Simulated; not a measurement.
## IrO3 (Cmcm): relaxation for a chemical potential

Aim: the relaxed structure and energy per atom of IrO3 (Cmcm), a reference for formation energies.

Main program and level: unnamed code; plane-wave PAW DFT, PBEsol; relaxation of a reference phase for chemical potentials; PAW set soft_1.

### 1. Set-up

The structure is orthorhombic, space group Cmcm (No. 63). The conventional cell has a = 7.066 Å, b = 7.224 Å, c = 7.287 Å, α = 90.00°, β = 90.00°, γ = 90.00°. Ir has 6 O at 1.90 to 1.94 Å nearest. O has 2 Ir at 1.90 Å nearest. Nearest to O lie 2 Ir at 1.94 Å. O has 2 Ir at 1.90 Å nearest. Farther neighbours and most contacts between anions are not listed.

### 2. Reference phase

Cell and atoms are relaxed together, until forces and stress fall under their thresholds.

pbesol/input.yaml

```yaml
crystal:
  lattice:
    - [3.5329098, -3.6119456, 0.0]
    - [3.5329098, 3.6119456, 0.0]
    - [0.0, 0.0, 7.2869477]
  atoms:
    - { symbol: Ir, position: [0.0, 0.5, 0.5] }
    - { symbol: Ir, position: [0.5, 0.0, 0.5] }
    - { symbol: Ir, position: [0.0, 0.5, 0.0] }
    - { symbol: Ir, position: [0.5, 0.0, 0.0] }
    - { symbol: O, position: [0.33171194, 0.33171194, 0.5] }
    - { symbol: O, position: [0.66828806, 0.66828806, 0.0] }
    - { symbol: O, position: [0.66828806, 0.66828806, 0.5] }
    - { symbol: O, position: [0.33171194, 0.33171194, 0.0] }
    - { symbol: O, position: [0.16619697, 0.83380303, 0.07290456] }
    - { symbol: O, position: [0.83380303, 0.16619697, 0.92709544] }
    - { symbol: O, position: [0.83380303, 0.16619697, 0.57290456] }
    - { symbol: O, position: [0.16619697, 0.83380303, 0.42709544] }
    - { symbol: O, position: [0.05061412, 0.59350791, 0.75] }
    - { symbol: O, position: [0.40649209, 0.94938588, 0.75] }
    - { symbol: O, position: [0.94938588, 0.40649209, 0.25] }
    - { symbol: O, position: [0.59350791, 0.05061412, 0.25] }
basis:
  ecutwfc: 420
  xc_grid: 2
hamiltonian:
  xc: pbesol
  pseudopotentials: { kind: paw, paw: { folder: soft_1 }, xc_functional: pbe }
kpoints:
  mp_grid: { grid: [8, 8, 6] }
scf:
  occupations: { method: fermi_dirac, width: 0.05 }
  max_iter: 150
output:
  forces: true
  stress: true
relax:
  f_tol: 0.01
  max_steps: 60
  cell: {}
checkpoint:
  write: "../pbesol.run"
  compress: false
  write_wavefunctions: false
  write_every: 100000
```

On the command line:

```console
dft run input.yaml --threads 4 --pin off --max-ram 6594MiB --backend cpu --events-out ev --progress --plain --runs-dir out
```

Numbers of over 12 decimals in the logs are rounded to 6 here.

What it wrote:

```text
[... repeated set-up lines and file paths are left out, and long positions are rounded to six places ...]
Engine: dft, aarch64-unknown-linux-gnu
Pseudopotentials: kind: paw
Pseudopotential: Ir, paw, valence charge 17, recommended cutoff 420 eV (normal), soft_1/Ir.paw
Pseudopotential: O, paw, valence charge 6, recommended cutoff 420 eV (normal), soft_1/O.paw
Functional definition: PBEsol
  exchange = pbesol_x
  correlation = pbesol_c
Crystal: 16 atoms, lattice volume = 185.973 Å³
Basis set: ecut = 420 eV, 3631 PW (Γ), exchange–correlation on 72×72×100 points (8 copies of the dense FFT grid, shifted against one another)
Bands: 86, of which v1, the nominal top of the filled ones, is band 70 counted from 1 (69 counted from 0)
Symmetry: 8 space group operations
Space group: Cmcm (ITA 63), of the structure as read, at distance tolerance 5.7e-5 Å
k-points: 84 of 384
Non-local potential: Ir, projectors of the file, l = 0: 3, l = 1: 2, l = 2: 2, l = 3: 1
Non-local potential: O, projectors of the file, l = 0: 2, l = 1: 2, l = 2: 1
PAW form: soft (Blöchl's): semilocal exchange-correlation on the pseudo side does not see the compensation charge
PAW frozen core: Ir, regenerated for the run's functional, and the local potential with it (the file was generated under x = pbe(κ = 0.804, μ = 0.219515), c = pbe(β = 0.066725))
PAW frozen core: O, regenerated for the run's functional, and the local potential with it (the file was generated under x = pbe(κ = 0.804, μ = 0.219515), c = pbe(β = 0.066725))
PAW one-centre angular grid: Ir, 590 points (default); XC on 64 Gauss nodes
PAW one-centre angular grid: O, 110 points (default); XC on 64 Gauss nodes
Initial density: superposition of atomic densities (chi_scale 0.1, normalization cell, long waves kept (reshape's long-wave potential 0.01 eV rms))
Initial wavefunctions: pseudopotential atomic-orbital guess
Functional: x = pbesol(κ = 0.804, μ = 0.123457), c = pbesol(β = 0.046)
SCF iter   1: F=—  HF=-53910.032742 eV  |F-HF|=—  |Δ(HF+E_count)|=         —  Δρ=5.84e-2  dr2=2.01e0  ethr=3.10e-3  ⟨swp⟩=6.1  Hψ=24806  notcnv=0  defer=149
preconditioner: auto → LDOS  [metal: Δε(μ)=0.002 eV  Ē_g=10.876 eV  σ=0.050 eV  W_gap=0.01  n_scr=50 (ndim 8)  ℏωp=28.3 eV  f_vac=0.071  D(μ)=13.28/eV (n_scr^D=140)  β→1.0]
SCF iter   2: F=—  HF=-53910.190753 eV  |F-HF|=—  |Δ(HF+E_count)|=   1.58e-1  Δρ=1.67e-2  dr2=3.88e-1  ethr=1.44e-3  ⟨swp⟩=3.0  Hψ=15317  notcnv=0  defer=165
SCF iter   3: F=—  HF=-53910.127729 eV  |F-HF|=—  |Δ(HF+E_count)|=   6.30e-2  Δρ=7.32e-3  dr2=7.03e-2  ethr=2.77e-4  ⟨swp⟩=2.9  Hψ=13869  notcnv=0  defer=165
SCF iter   4: F=—  HF=-53910.114842 eV  |F-HF|=—  |Δ(HF+E_count)|=   1.29e-2  Δρ=3.43e-3  dr2=2.34e-2  ethr=5.02e-5  ⟨swp⟩=2.7  Hψ=13174  notcnv=0  defer=161
SCF iter   5: F=—  HF=-53910.112552 eV  |F-HF|=—  |Δ(HF+E_count)|=   2.29e-3  Δρ=1.93e-3  dr2=6.50e-3  ethr=1.67e-5  ⟨swp⟩=1.0  Hψ=7063  notcnv=0  defer=161
SCF iter   6: F=—  HF=-53910.111310 eV  |F-HF|=—  |Δ(HF+E_count)|=   1.24e-3  Δρ=4.33e-4  dr2=4.04e-4  ethr=4.64e-6  ⟨swp⟩=1.0  Hψ=7158  notcnv=0  defer=161
SCF iter   7: F=—  HF=-53910.111243 eV  |F-HF|=—  |Δ(HF+E_count)|=   6.65e-5  Δρ=8.13e-5  dr2=1.21e-5  ethr=2.88e-7  ⟨swp⟩=2.8  Hψ=10489  notcnv=0  defer=161
SCF iter   8: F=—  HF=-53910.111225 eV  |F-HF|=—  |Δ(HF+E_count)|=   1.82e-5  Δρ=1.60e-5  dr2=3.67e-7  ethr=8.65e-9  ⟨swp⟩=2.1  Hψ=10255  notcnv=0  defer=161
SCF iter   9: F=-53910.111225 eV  HF=-53910.111225 eV  |F-HF|=3.27e-8  |Δ(HF+E_count)|=   6.59e-8  Δρ=5.38e-6  dr2=4.96e-8  ethr=7.14e-11  ⟨swp⟩=4.0  Hψ=24094  notcnv=0
SCF 1 converged in 9 iterations: F = -53910.111225 eV  dr2 = 4.96e-8
  greatest PAW one-centre occupation: 1.000 electrons in one spin orbital (limit 2), on the Ir atom at site 3 (counted from 0), in its partial waves of l = 0
relax step   1: F+E_penalty+E_count = -53910.11122484 eV  Δ(F+E_penalty+E_count) = +0.000e0 eV  max|allowed force component| = 1.887e-1 eV/Å  Δτ_max = 0.0000 Å  P = -4.674 GPa  Ω = 185.973 Å³  (9 SCF iters, dr2 threshold 1.00e-7 eV, accepted)
[... the SCF cycles and remarks between the steps are left out from here to the last step ...]
relax step   2: F+E_penalty+E_count = -53910.17759236 eV  Δ(F+E_penalty+E_count) = -6.637e-2 eV  max|allowed force component| = 8.639e-2 eV/Å  Δτ_max = 0.0094 Å  P = -0.512 GPa  Ω = 182.668 Å³  energy of the carried Pulay correction = +1.061e-2 eV  (6 SCF iters, dr2 threshold 1.60e-6 eV, accepted)
relax step   3: F+E_penalty+E_count = -53910.18196671 eV  Δ(F+E_penalty+E_count) = -4.374e-3 eV  max|allowed force component| = 4.434e-2 eV/Å  Δτ_max = 0.0109 Å  P = +0.042 GPa  Ω = 182.710 Å³  energy of the carried Pulay correction = +1.047e-2 eV  (6 SCF iters, dr2 threshold 1.03e-6 eV, accepted)
relax step   4: F+E_penalty+E_count = -53910.18203147 eV  Δ(F+E_penalty+E_count) = -6.476e-5 eV  max|allowed force component| = 1.610e-2 eV/Å  Δτ_max = 0.0163 Å  P = -0.011 GPa  Ω = 183.228 Å³  energy of the carried Pulay correction = +8.797e-3 eV  (7 SCF iters, dr2 threshold 1.23e-7 eV, accepted)
relax step   5: F+E_penalty+E_count = -53910.18194267 eV  Δ(F+E_penalty+E_count) = +8.880e-5 eV  max|allowed force component| = 1.153e-2 eV/Å  Δτ_max = 0.0039 Å  P = +0.010 GPa  Ω = 183.284 Å³  energy of the carried Pulay correction = +8.619e-3 eV  (6 SCF iters, dr2 threshold 3.40e-8 eV, accepted)
relax step   6: F+E_penalty+E_count = -53910.18204682 eV  Δ(F+E_penalty+E_count) = -1.042e-4 eV  max|allowed force component| = 3.600e-4 eV/Å  Δτ_max = 0.0017 Å  P = -0.001 GPa  Ω = 183.265 Å³  energy of the carried Pulay correction = +8.681e-3 eV  (5 SCF iters, dr2 threshold 8.31e-9 eV, accepted)
relax step   7: F+E_penalty+E_count = -53910.17398285 eV  Δ(F+E_penalty+E_count) = +8.064e-3 eV  max|allowed force component| = 3.404e-4 eV/Å  Δτ_max = 0.0000 Å  P = -0.081 GPa  Ω = 183.265 Å³  stress off target by 9.14e-2 GPa  SCF on the basis re-selected at this cell (its energy is not comparable with the rows above)  (7 SCF iters)
relax step   8: F+E_penalty+E_count = -53910.17437474 eV  Δ(F+E_penalty+E_count) = -3.919e-4 eV  max|allowed force component| = 2.157e-4 eV/Å  Δτ_max = 0.0009 Å  P = -0.001 GPa  Ω = 183.152 Å³  energy of the carried Pulay correction = +3.622e-4 eV  (5 SCF iters, dr2 threshold 2.09e-8 eV, accepted)
iter 1 solved again at ethr=6.18e-8 eV; its pass at ethr=3.10e-3 eV (dr2=8.65e-5 eV) is discarded
SCF iter   1: F=—  HF=-53910.173997 eV  |F-HF|=—  |Δ(HF+E_count)|=         —  Δρ=7.62e-6  dr2=3.87e-8  ethr=6.18e-8  ⟨swp⟩=3.9  Hψ=48997  notcnv=0
SCF iter   2: F=—  HF=-53910.173988 eV  |F-HF|=—  |Δ(HF+E_count)|=   8.97e-6  Δρ=4.54e-6  dr2=1.83e-8  ethr=2.77e-11  ⟨swp⟩=3.0  Hψ=17304  notcnv=0
SCF iter   3: F=—  HF=-53910.173988 eV  |F-HF|=—  |Δ(HF+E_count)|=   6.32e-9  Δρ=1.69e-6  dr2=4.30e-9  ethr=1.31e-11  ⟨swp⟩=2.2  Hψ=9963  notcnv=0
SCF iter   4: F=—  HF=-53910.173988 eV  |F-HF|=—  |Δ(HF+E_count)|=   1.56e-9  Δρ=6.22e-7  dr2=5.44e-10  ethr=3.07e-12  ⟨swp⟩=2.0  Hψ=10739  notcnv=0
SCF iter   5: F=-53910.173988 eV  HF=-53910.173988 eV  |F-HF|=2.91e-11  |Δ(HF+E_count)|=  2.11e-10  Δρ=4.13e-7  dr2=1.40e-10  ethr=1.00e-12  ⟨swp⟩=4.0  Hψ=23072  notcnv=0
SCF 9 converged in 5 iterations: F = -53910.173988 eV  dr2 = 1.40e-10
relax step   9: F+E_penalty+E_count = -53910.17398781 eV  Δ(F+E_penalty+E_count) = +3.869e-4 eV  max|allowed force component| = 2.034e-4 eV/Å  Δτ_max = 0.0000 Å  P = -0.003 GPa  Ω = 183.152 Å³  stress off target by 4.60e-3 GPa  SCF on the basis re-selected at this cell (its energy is not comparable with the rows above)  (5 SCF iters)
basis re-selected at this cell: Δ(F+E_penalty+E_count) = +3.869e-4 eV, ΔP = -0.002 GPa vs the last step (what re-selecting the basis moved, of the pressure what is left beyond the Pulay correction that the steps carried, after the strain that the cell walked [...]
SCF converged after 5 iterations
Free energy (F): -53910.173988 eV
Harris-Foulkes:  -53910.173988 eV  (|F-HF|=2.91e-11)
Internal energy: -53910.069005 eV  (E = F + TS)
E sigma→0 (E₀):  -53910.121497 eV
Entropy (-TS):   -0.104982 eV (-6.561 meV/atom)
Fermi energy:    9.650675 eV
--- Per-component energies (eV) ---
  E_band       = -1465.237868
  E_kinetic    = 4129.173624
  E_local      = -12602.583158  (includes V_loc(G=0)·N_el)
  E_nonlocal   = 1402.707218
  E_hartree    = 4660.680304
  E_xc         = -1743.110189
  E_vxc        = -2085.802657  (∫ρ·V_xc dr)
  E_paw        = -38389.545410  (= ΣΔE_a)
  E_vpaw       = -1630.103212  (= ΣTr[D̂ρ^β])
  E_aug_tail   = 0.009781  (compensation charges beyond the density's cutoff)
  E_ewald      = -11368.886023
  E_core_change = 1.484848  (= ΣΔE_core)
  E_smearing   = -0.104982  (= −TS)
  E_closure    = 0.000000  (closes the sum)
  Σ components = -53910.173988   (vs F -53910.173988, Δ=0.00e0)
--- Forces (eV/Å), atoms counted from 1 ---
  atom   1  Ir     0.00000000     0.00000000     0.00000000
  atom   2  Ir     0.00000000    -0.00000000     0.00000000
  atom   3  Ir     0.00000000     0.00000000     0.00000000
  atom   4  Ir     0.00000000     0.00000000     0.00000000
  atom   5  O      0.00015887     0.00000000    -0.00000000
  atom   6  O     -0.00015887     0.00000000    -0.00000000
  atom   7  O     -0.00015887    -0.00000000     0.00000000
  atom   8  O      0.00015887    -0.00000000     0.00000000
  atom   9  O     -0.00000000     0.00011351     0.00011956
  atom  10  O      0.00000000    -0.00011351    -0.00011956
  atom  11  O      0.00000000    -0.00011351     0.00011956
  atom  12  O     -0.00000000     0.00011351    -0.00011956
  atom  13  O      0.00006403     0.00020335     0.00000000
  atom  14  O     -0.00006403     0.00020335    -0.00000000
  atom  15  O     -0.00006403    -0.00020335    -0.00000000
  atom  16  O      0.00006403    -0.00020335     0.00000000
  max |Σ_I F_I| component: 6.51e-19 eV/Å
--- Stress (GPa, compression-positive) ---
       -0.004602       0.000000       0.000000
        0.000000      -0.001074       0.000000
        0.000000       0.000000      -0.002551
  P = ⅓ Tr σ = -0.0027 GPa (-0.027 kbar)
--- Relaxed structure (7 steps of the walk, 7 accepted, 2 SCFs on fresh bases) ---
  F+E_penalty+E_count = -53910.17398781 eV   max|allowed force component| = 2.034e-4 eV/Å   (the final SCF, on the basis selected at the relaxed cell)
  cell:  # Å, volume = 183.1523 Å³
    - [3.512227, -3.592581, 0]
    - [3.512227, 3.592581, 0]
    - [0, 0, 7.257605]
  atoms:
    - { symbol: Ir, position: [0, 0.500000, 0.5] }
    - { symbol: Ir, position: [0.500000, 0, 0.5] }
    - { symbol: Ir, position: [0, 0.500000, 0] }
    - { symbol: Ir, position: [0.500000, 0, 0] }
    - { symbol: O, position: [0.331011, 0.331011, 0.5] }
    - { symbol: O, position: [0.668989, 0.668989, 0] }
    - { symbol: O, position: [0.668989, 0.668989, 0.5] }
    - { symbol: O, position: [0.331011, 0.331011, 0] }
    - { symbol: O, position: [0.166441, 0.833559, 0.071079] }
    - { symbol: O, position: [0.833559, 0.166441, 0.928921] }
    - { symbol: O, position: [0.833559, 0.166441, 0.571079] }
    - { symbol: O, position: [0.166441, 0.833559, 0.428921] }
    - { symbol: O, position: [0.050794, 0.586886, 0.750000] }
    - { symbol: O, position: [0.413114, 0.949206, 0.750000] }
    - { symbol: O, position: [0.949206, 0.413114, 0.25] }
    - { symbol: O, position: [0.586886, 0.050794, 0.25] }
```

Run time: 2.3 min. Hardware: 4 threads of Arm Neoverse V2, shared host; peak memory 1.3 GiB; 9.1 min of CPU time.

This run has no spin polarisation, although Ir can carry a moment.

The steps of the relaxation:

| step | energy less that of the first step (eV) | largest force component (eV/Å) | pressure (GPa) | volume (Å³) |
| --- | --- | --- | --- | --- |
| 1 | 0.0000 | 0.1887 | -4.67 | 185.97 |
| 2 | -0.0664 | 0.0864 | -0.51 | 182.67 |
| 3 | -0.0707 | 0.0443 | 0.04 | 182.71 |
| 4 | -0.0708 | 0.0161 | -0.01 | 183.23 |
| 5 | -0.0707 | 0.0115 | 0.01 | 183.28 |
| 6 | -0.0708 | 0.0004 | 0.00 | 183.26 |
| 7 | -0.0628 | 0.0003 | -0.08 | 183.26 |
| 8 | -0.0632 | 0.0002 | 0.00 | 183.15 |
| 9* | -0.0628 | 0.0002 | 0.00 | 183.15 |

Relaxation steps marked * repeat the geometry before them on a plane-wave basis chosen anew for their cell, so energy and pressure can jump there. The log counts 2 steps on a newly chosen plane-wave basis, not all of them marked here; energy and pressure can jump at such steps.

The run keeps the 8 symmetry operations that it works with, so distortions that break them were not tested.

| conventional cell, symmetrised | before | after | change |
| --- | --- | --- | --- |
| a (Å) | 7.066 | 7.024 | -0.6 % |
| b (Å) | 7.224 | 7.185 | -0.5 % |
| c (Å) | 7.287 | 7.258 | -0.4 % |
| volume (Å³/atom) | 11.62 | 11.45 | -1.5 % |

The atoms that moved most (Å, as changes of fractional coordinates times the final cell):

| atom | dx | dy | dz | length |
| --- | --- | --- | --- | --- |
| O13 | -0.023 | -0.024 | 0.000 | 0.033 |
| O16 | -0.023 | 0.024 | 0.000 | 0.033 |
| O14 | 0.023 | -0.024 | 0.000 | 0.033 |
| O15 | 0.023 | 0.024 | 0.000 | 0.033 |
| O12 | 0.000 | -0.002 | 0.013 | 0.013 |
| O9 | 0.000 | -0.002 | -0.013 | 0.013 |
| O10 | 0.000 | 0.002 | 0.013 | 0.013 |
| O11 | 0.000 | 0.002 | -0.013 | 0.013 |

The relaxed structure:

```xyz
16
Lattice="3.5122 -3.5926 0.0000 3.5122 3.5926 0.0000 0.0000 0.0000 7.2576" Properties=species:S:1:pos:R:3 pbc="T T T"
Ir    1.7561    1.7963    3.6288
Ir    1.7561   -1.7963    3.6288
Ir    1.7561    1.7963    0.0000
Ir    1.7561   -1.7963    0.0000
O     2.3252    0.0000    3.6288
O     4.6993    0.0000    0.0000
O     4.6993    0.0000    3.6288
O     2.3252    0.0000    0.0000
O     3.5122    2.3967    0.5159
O     3.5122   -2.3967    6.7417
O     3.5122   -2.3967    4.1447
O     3.5122    2.3967    3.1129
O     2.2397    1.9260    5.4432
O     4.7848    1.9260    5.4432
O     4.7848   -1.9260    1.8144
O     2.2397   -1.9260    1.8144
```

This step gave:

```yaml
energy_per_atom_on_the_program_s_zero: -3369.3826 eV
```

The relaxation ends with a largest force component of 2.0e-4 eV/Å and a pressure of 0.00 GPa.

### 3. What came out

```yaml
formation_energy_from_ir_fcc_and_o_o2_molecule: -0.553 eV/atom
volume_per_atom_start_and_end: 11.62 and 11.45 Å³
cell_vectors_at_the_end_lengths: 5.024, 5.024, 7.258 Å
```

What this shows: The cell shrank by 1.5 % in volume. First to last step the energy falls by 0.063 eV, across changes of basis; the largest move, 0.033 Å, is that of O13 and 3 other atoms alike. The energy per atom is on the program's own zero and has a meaning only in differences between runs alike.

[Logs are printed without paths, hosts, clocks, repeated set-up lines and the standing remarks that a program may print on its own settings, such as how far it seeks lower states.]

[Elemental Th, Pa, Ac and Ra were run at their measured lattice, without relaxation.]

[Hosts, paths, dates, database ids (printed as entryN), source tags and the programs' standing remarks are cut or masked in the printed files.]
